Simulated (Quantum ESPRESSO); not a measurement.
# LiLuO2 (R-3m): the O K absorption edge, part 2 of 4

What does one-electron theory with a core hole give for the O K edge of LiLuO2 (R-3m)?

Quantum ESPRESSO 7.5; X-ray absorption near-edge structure, plane-wave PAW LDA, one-electron final states by a Lanczos continued fraction.

So far. Step 2 (Ground state of the crystal): The mesh shows a gap of 4.70 eV, so the hole is first treated in a charged cell, without the excited electron. Step 3 (Spectrum without a core hole, O atom 2): Main maxima below 24 eV (height): 3.0 eV (1.96), 7.4 eV (2.23), 8.6 eV (2.37), 14.1 eV (0.50) and 22.0 eV (0.81). A K edge sees empty p states on the absorber.

## Step 6: The atom with a core hole

Level of this step: all-electron atom with a core hole and its PAW potential, LDA, scalar-relativistic (Quantum ESPRESSO).

The final state has one core electron fewer, so a PAW data set is made for an atom with that hole.

Input file O.lda-n-kjpaw-1sch.ld1.in:

```
&input
   title='O', zed=8., rel=1, iswitch=3, dft='PZ',
   config='1s1 2s2 2p5'
/
&inputp
   file_pseudopw='O.lda-n-kjpaw-1sch.UPF', author='',
   lpaw=.true.,
   pseudotype=3,
   lloc=-1,
   rcloc=1.1,
   which_augfun='PSQ',
   rmatch_augfun_nc=.true.,
   nlcc=.true.,
   new_core_ps=.true.,
   rcore=0.7,
   tm=.true.,
   zval=7,
   lgipaw_reconstruction=.true., use_paw_as_gipaw=.true.
/
4
2S  1  0  2.00  0.00  1.00  1.30  0.0
2S  1  0  0.00  1.00  1.00  1.30  0.0
2P  2  1  5.00  0.00  0.90  1.35  0.0
2P  2  1  0.00  0.05  0.90  1.35  0.0
```

Started as:

```bash
$ ld1.x < O.lda-n-kjpaw-1sch.ld1.in > O.lda-n-kjpaw-1sch.ld1.out
```

The log of the run:

```text
     [... banner and references ...]
PAW data will be used for GIPAW calculation
     --------------------------- All-electron run ----------------------------

     O
     scalar relativistic calculation

     atomic number is  8.00
     dft =PZ   lsd =0 sic =0 latt =0  beta=0.20 tr2=1.0E-14
     Exchange-correlation= PZ
                           (   1   1   0   0   0   0   0)
     mesh =1095 r(mesh) =  99.04343 a.u. xmin = -7.00 dx = 0.01250
     1 Ry =  13.60569312 eV, c = 137.03599908

     n l     nl                  e(Ry)          e(Ha)          e(eV)
     1 0     1S 1( 1.00)       -41.9355       -20.9678      -570.5619
     2 0     2S 1( 2.00)        -1.9275        -0.9637       -26.2246
     2 1     2P 1( 5.00)        -0.8665        -0.4332       -11.7888

     final scf error:  4.0E-15 reached in  24 iterations

     Etot =    -110.050736 Ry,     -55.025368 Ha,   -1497.316544 eV

     Ekin =     109.503055 Ry,      54.751527 Ha,    1489.864957 eV
     Encl =    -270.735536 Ry,    -135.367768 Ha,   -3683.544616 eV
     Eh   =      63.959833 Ry,      31.979916 Ha,     870.217855 eV
     Exc  =     -12.778088 Ry,      -6.389044 Ha,    -173.854739 eV

     normalization and overlap integrals

     s(1S/1S) =  1.000000  <r> =   0.1934  <r2> =    0.0503  r(max) =   0.1266
     s(1S/2S) = -0.000240
     s(2S/2S) =  1.000000  <r> =   1.0741  <r2> =    1.4086  r(max) =   0.8151
     s(2P/2P) =  1.000000  <r> =   1.0981  <r2> =    1.6070  r(max) =   0.7104

     ------------------------ End of All-electron run ------------------------

     --------------------- Generating PAW atomic setup --------------------

      Generating local potential from pseudized AE potential:
      Matching radius rcloc =   1.1000

[...]
(   1   1   0   0   0   0   0)
     mesh =1095 r(mesh) =  99.04343 a.u. xmin = -7.00 dx = 0.01250
     1 Ry =  13.60569312 eV, c = 137.03599908

     n l     nl                  e(Ry)          e(Ha)          e(eV)
[...]
final scf error:  4.0E-15 reached in  24 iterations

     Etot =    -110.050736 Ry,     -55.025368 Ha,   -1497.316544 eV

     Ekin =     109.503055 Ry,      54.751527 Ha,    1489.864957 eV
     Encl =    -270.735536 Ry,    -135.367768 Ha,   -3683.544616 eV
     Eh   =      63.959833 Ry,      31.979916 Ha,     870.217855 eV
     Exc  =     -12.778088 Ry,      -6.389044 Ha,    -173.854739 eV

     normalization and overlap integrals

     s(1S/1S) =  1.000000  <r> =   0.1934  <r2> =    0.0503  r(max) =   0.1266
     s(1S/2S) = -0.000240
     s(2S/2S) =  1.000000  <r> =   1.0741  <r2> =    1.4086  r(max) =   0.8151
     s(2P/2P) =  1.000000  <r> =   1.0981  <r2> =    1.6070  r(max) =   0.7104

     ------------------------ End of All-electron run ------------------------

     ---------------------- Testing the pseudopotential ----------------------

     O
     scalar relativistic calculation

     atomic number is  8.00   valence charge is  7.00
     dft = SLA  PZ   NOGX NOGC   lsd =0 sic =0 latt =0  beta=0.20 tr2=1.0E-14
     mesh =1095 r(mesh) =  99.04343 xmin = -7.00 dx = 0.01250

     n l     nl             e AE (Ry)        e PS (Ry)    De AE-PS (Ry)
     1 0     2S   1( 2.00)       -1.92747       -1.92748        0.00000
     2 1     2P   1( 5.00)       -0.86646       -0.86647        0.00001

     eps = 5.9E-18  iter =  4

     Etot =    -110.050736 Ry,     -55.025368 Ha,   -1497.316544 eV
     Etotps =   -50.907907 Ry,     -25.453954 Ha,    -692.637362 eV

     Ekin =      48.297585 Ry,      24.148792 Ha,     657.122117 eV
     Encl =    -128.150435 Ry,     -64.075217 Ha,   -1743.575486 eV
     Ehrt =      41.723026 Ry,      20.861513 Ha,     567.670689 eV
     Ecxc =     -12.778083 Ry,      -6.389042 Ha,    -173.854681 eV
     (Ecc =      -0.066544 Ry,      -0.033272 Ha,      -0.905381 eV)

     ---------------------- End of pseudopotential test ----------------------
```

The job ended after 0.72 s (1 MPI rank of AMD EPYC 9R45, shared host; peak memory 0.12 GiB).

Removing the core electron and adding it to the valence shell costs the free atom 530.6 eV.

## Step 7: Supercell with FCH, O atom 2

The holes are 6.3 Å apart. The excited electron is left out and a uniform background balances the charge.

Input file scf.in:

```
&control
   calculation='scf', prefix='x', pseudo_dir='../pp', outdir='tmp', tprnfor=.true.
/
&system
   ibrav=0, nat=16, ntyp=4, nbnd=56
   ecutwfc=50, ecutrho=380
   occupations='fixed'
   tot_charge=1
/
&electrons
   conv_thr=1.6e-07, electron_maxstep=120
   mixing_beta=0.5
/
ATOMIC_SPECIES
Lu 1.0 Lu.lda-spdn-kjpaw.UPF
O0 1.0 O.lda-n-kjpaw-1sch.UPF
O 1.0 O.lda-n-kjpaw.UPF
Li 1.0 Li.lda-sl-kjpaw.UPF
CELL_PARAMETERS angstrom
  0.00000000 3.78029980 5.03252647
  -3.27383566 1.89014990 -5.03252647
  -3.27383566 -1.89014990 5.03252647
ATOMIC_POSITIONS crystal
Lu   0.50000000 0.50000000 0.50000000
Lu   0.00000000 0.50000000 0.00000000
Lu   0.50000000 0.00000000 0.00000000
Lu   0.00000000 0.00000000 0.50000000
O0   0.75611300 0.24388700 0.75611300
O    0.25611300 0.24388700 0.25611300
O    0.75611300 0.74388700 0.25611300
O    0.25611300 0.74388700 0.75611300
O    0.24388700 0.75611300 0.24388700
O    0.74388700 0.75611300 0.74388700
O    0.24388700 0.25611300 0.74388700
O    0.74388700 0.25611300 0.24388700
Li   0.00000000 0.00000000 0.00000000
Li   0.50000000 0.00000000 0.50000000
Li   0.00000000 0.50000000 0.50000000
Li   0.50000000 0.50000000 0.00000000
K_POINTS automatic
4 4 4 0 0 0
```

Started as:

```bash
$ OMP_NUM_THREADS=1 mpirun --oversubscribe --bind-to none -np 4 pw.x -nk 4 -in scf.in > scf.out
```

The log of the run:

```text
     [... banner and references ...]
[banner, memory and clock lines left out]
using ibrav=0 with symmetry is DISCOURAGED, use correct ibrav instead

     G-vector sticks info

     bravais-lattice index     =            0
     lattice parameter (alat)  =      11.8943  a.u.
     unit-cell volume          =    1260.9186 (a.u.)^3
     number of atoms/cell      =           16
     number of atomic types    =            4
     number of electrons       =       104.00
     number of Kohn-Sham states=           56
     kinetic-energy cutoff     =      50.0000  Ry
     charge density cutoff     =     380.0000  Ry
     scf convergence threshold =      1.6E-07
     mixing beta               =       0.5000
     number of iterations used =            8  plain     mixing
     Exchange-correlation= SLA  PZ   NOGX NOGC
                           (   1   1   0   0   0   0   0)

     celldm(1)=  11.894320  celldm(2)=   0.000000  celldm(3)=   0.000000
     celldm(4)=   0.000000  celldm(5)=   0.000000  celldm(6)=   0.000000

     crystal axes: (cart. coord. in units of alat)
               a(1) = (   0.000000   0.600600   0.799549 )
               a(2) = (  -0.520135   0.300300  -0.799549 )
               a(3) = (  -0.520135  -0.300300   0.799549 )

     reciprocal axes: (cart. coord. in units 2 pi/alat)
               b(1) = ( -0.000000  1.110001  0.416901 )
               b(2) = ( -0.961289  0.555000 -0.416901 )
               b(3) = ( -0.961289 -0.555000  0.416901 )

     PseudoPot. #1 for Lu:     Pseudo is Projector augmented-wave + core cor, Zval = 11.0

     ../pp/O.lda-n-kjpaw-1sch.UPF
     Pseudo is Projector augmented-wave + core cor, Zval =  7.0
     Shape of augmentation charge: PSQ
[...]
iteration # 15     ecut=    50.00 Ry     beta= 0.50
     Davidson diagonalization with overlap
     ethr =  4.59E-10,  avg # of iterations = 12.9

     End of self-consistent calculation

          k =-0.0000 0.0000 0.0000 (  7503 PWs)   bands (ev):

   -46.0336 -45.9951 -45.9951 -45.3786 -35.6555 -35.6501 -35.6501 -35.0516
   -17.9599 -17.4061 -17.4061 -17.1336 -16.9202 -16.9202 -16.6737 -16.6622
   -16.6622 -16.3343 -16.1819 -16.1819 -13.5464  -9.0363  -8.5909  -8.5909
    -8.0929  -7.6644  -7.6339  -7.6339   0.0624   0.0624   0.2258   3.3030
     3.5943   3.5943   3.8561   4.8546   4.8546   5.0372   5.0473   5.0473
     5.2180   5.6700   5.6700   5.8968   5.8968   6.0632   6.0936   6.1726
     6.1726   6.5596   6.5596   6.6277  11.1547  11.2845  11.3207  11.3207

     [... bands of 12 further k-points ...]

     highest occupied, lowest unoccupied level (ev):     6.7191   11.1547

!    total energy              =   -2998.13008514 Ry
     total all-electron energy =   -117657.889698 Ry
     estimated scf accuracy    <          4.3E-09 Ry

     The total energy is the sum of the following terms:
     one-electron contribution =    -203.62226955 Ry
     hartree contribution      =     153.52129712 Ry
     xc contribution           =    -297.83055043 Ry
     ewald contribution        =    -476.72942031 Ry
     one-center paw contrib.   =   -2173.46914197 Ry

     convergence has been achieved in  15 iterations

     Forces acting on atoms (cartesian axes, Ry/au):

     atom    1 type  1   force =     0.00000000   -0.00000000   -0.00659087
     atom    2 type  1   force =    -0.07183037    0.04147128    0.04590519
     atom    3 type  1   force =    -0.00000000   -0.08294257    0.04590519
[...]
atom   15 type  4   force =    -0.00000000    0.02605164   -0.01806762
     atom   16 type  4   force =    -0.02256138   -0.01302582   -0.01806762

     Total force =     0.200496     Total SCF correction =     0.000047

     XML data file, charge density, pseudopotentials, collected wavefunctions
```

Elapsed: 89 s, on 4 MPI ranks; peak memory 0.32 GiB.

Energy with the hole: -1600817.141 eV, cores included.

(Continued in part 3 of 4.)

[Banner, clock and machine lines of the logs are left out without a mark of their own.]

[Logs are printed without paths, hosts, clocks, repeated set-up lines and the standing remarks that a program may print on its own settings, such as how far it seeks lower states.]

[Hosts, paths, dates, database ids (printed as entryN), source tags and the programs' standing remarks are cut or masked in the printed files.]

[Lists of maxima count a maximum above −3 eV only where it reaches 4 % of the highest in the window and stands out from its surroundings by 2 % of it (1.5 % where it reaches 55 %); shoulders and weaker maxima are passed over, and of the rest the first, up to two pre-edge ones and the few strongest are named.]
